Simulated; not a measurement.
# ScAg (Pm-3m): vibrational entropy S against temperature, fitted and tested on a withheld row

System: ScAg (Pm-3m), 1 Sc and 1 Ag in the cell. Cell as run: a = 3.382, b = 3.382, c = 3.382 Å, angles 90.0, 90.0, 90.0°, 2 atoms. From the study “ScAg (Pm-3m): from the cell to its phonons”.

Method: DFT PBEsol, scalar-relativistic, plane waves, PAW; PAW set soft_1. Settings shared by all rows: cutoff 420 eV, 12×12×12 k-mesh, 4×4×4 q-mesh, Methfessel-Paxton occupations, smearing width 0.2 eV, PAW set soft 1. These are harmonic frequencies at zero temperature: anharmonic shifts, linewidths and thermal expansion are left out.

Harmonic thermodynamic functions per atom, from the density of states. Interpolated from a 4×4×4 q mesh.

The table, with one value held back:

| temperature (K) | vibrational entropy S (J/mol-atom/K) |
| --- | --- |
| 0 | 0.00 |
| 50 | 6.74 |
| 100 | 17.08 |
| 200 | 31.74 |
| 300 | 41.30 |
| 400 | 48.28 |
| 500 | 53.75 |
| 600 | 58.25 |
| 700 | 62.06 |
| 800 | 65.37 |
| 900 | 68.30 |
| 1000 | ? |

Choose a law, fit it, and give the withheld vibrational entropy S (temperature = 1000 K).

**Law.** At high temperature the harmonic entropy is S = 3R [ln(T/θ₀) + 1] + b/T², with kθ₀ the geometric mean of ħω, so S − 3R ln T is a straight line in 1/T² (3R = 24.943 J/(mol K), T in K). Only rows from 300 K up are used. In symbols, S − 3R ln T = c0 + c1 (10⁴/T²), with vibrational entropy S in J/mol-atom/K.

**Fit.** Least squares on 7 rows: the means are 0.0413953 for 10⁴/T² and -101.257 for S − 3R ln T; the sums about the means are Sxx = 0.00744136 and Sxy = 0.0306547. So c1 = Sxy/Sxx = 4.1195 and c0 = -101.257 − c1 × 0.0413953 = -101.428.

| temperature (K) | 10⁴/T² | S − 3R ln T | computed | fit | computed − fit |
| --- | --- | --- | --- | --- | --- |
| 300 | 0.11111 | -100.9717 | 41.30 | 41.301 | -0.001 |
| 400 | 0.0625 | -101.1675 | 48.28 | 48.277 | 0.003 |
| 500 | 0.04 | -101.2635 | 53.75 | 53.750 | 0.000 |
| 600 | 0.027778 | -101.3112 | 58.25 | 58.248 | 0.002 |
| 700 | 0.020408 | -101.3462 | 62.06 | 62.062 | -0.002 |
| 800 | 0.015625 | -101.3669 | 65.37 | 65.373 | -0.003 |
| 900 | 0.012346 | -101.3749 | 68.30 | 68.298 | 0.002 |

The intercept is 3R (1 − ln θ₀), so θ₀ = exp(1 − c0/3R) = 159 K, or 110 cm⁻¹.

**Prediction.** At temperature = 1000 K, 10⁴/T² = 0.01, the fit gives S − 3R ln T = -101.3868, so the law predicts 70.916 J/mol-atom/K. The computed value is 70.91 J/mol-atom/K, within one unit of its last digit of the prediction. The row lies beyond the fitted rows, so this is an extrapolation.

Run time: 4.2 min on 4 threads of Arm Neoverse V2, shared host (DFPT phonons, PBEsol, ScAg, 2 atoms, k-mesh 12×12×12, cutoff 420 eV, q-mesh 4×4×4).

[Hosts, paths, dates, database ids (printed as entryN), source tags and the programs' standing remarks are cut or masked in the printed files.]
